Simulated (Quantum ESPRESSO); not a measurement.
# Calculated records

**C (Diamond): zone-centre phonons**

The structure is cubic, space group Fd-3m (No. 227). Conventional cell: a = 3.537 Å, b = 3.537 Å, c = 3.537 Å, α = 90.00°, β = 90.00°, γ = 90.00°. C has 4 C at 1.53 Å nearest.

```
C
1.0
    -1.76874    0.00000    1.76874
     0.00000    1.76874    1.76874
    -1.76874    1.76874    0.00000
C
2
Direct
  0.50000 0.50000 0.50000
  0.25000 0.25000 0.25000
```

```yaml
method: DFT LDA, scalar-relativistic, plane waves, PseudoDojo norm-conserving pseudopotentials
program: Quantum ESPRESSO 7.5
settings_of_one_run: cutoff 90 Ry, 12×12×12 k-mesh, fixed occupations, response threshold 1.00e-18, field response on, q point (0, 0, 0)
space_group_after_relaxation: Fd-3m
volume_per_atom: 5.53 Å³
gap_on_the_k_mesh: 4.22 eV
highest_optical_zone_centre_mode_no_lo_to_term: 1322 cm⁻¹
mean_high_frequency_dielectric_constant: 5.71
imaginary_optical_modes_at_the_zone_centre_no_q_mesh_in_this_session: none
```

At the LDA level the optical modes of C (Diamond) at the zone centre lie at 1322 cm⁻¹. These are harmonic frequencies at zero temperature: anharmonic shifts and linewidths and thermal expansion are left out.

Wall times in the study that this comes from, which may hold more runs than are used here (LDA, C, 2 atoms), on shared hosts:

| program | run | k-mesh | cutoff | hardware | wall time |
| --- | --- | --- | --- | --- | --- |
| Quantum ESPRESSO's pw.x | SCF | 8×8×8 | 90 Ry | 4 MPI ranks of Arm Neoverse N1 | 1.6 s |
| Quantum ESPRESSO's pw.x | cell relaxation | 10×10×10 | 108 Ry | 4 MPI ranks of Arm Neoverse N1 | 9.2 s |
| Quantum ESPRESSO's pw.x | SCF | 12×12×12 | 90 Ry | 4 MPI ranks of Arm Neoverse N1 | 3.7 s |
| Quantum ESPRESSO's ph.x | phonons by linear response | 12×12×12 | 90 Ry | 4 MPI ranks of Arm Neoverse N1 | 38 s |
| Quantum ESPRESSO's dynmat.x | zone-centre modes, IR and Raman | 12×12×12 | 90 Ry | 1 thread of Arm Neoverse N1 | 0.49 s |

Each time is that of one step. Some steps read the files of earlier runs, which need not all be listed here.

[Host names and launcher messages were left out of these logs when they were recorded.]

[Logs are printed without paths, hosts, clocks, repeated set-up lines and the standing remarks that a program may print on its own settings, such as how far it seeks lower states.]

[Hosts, paths, dates, database ids (printed as entryN), source tags and the programs' standing remarks are cut or masked in the printed files.]
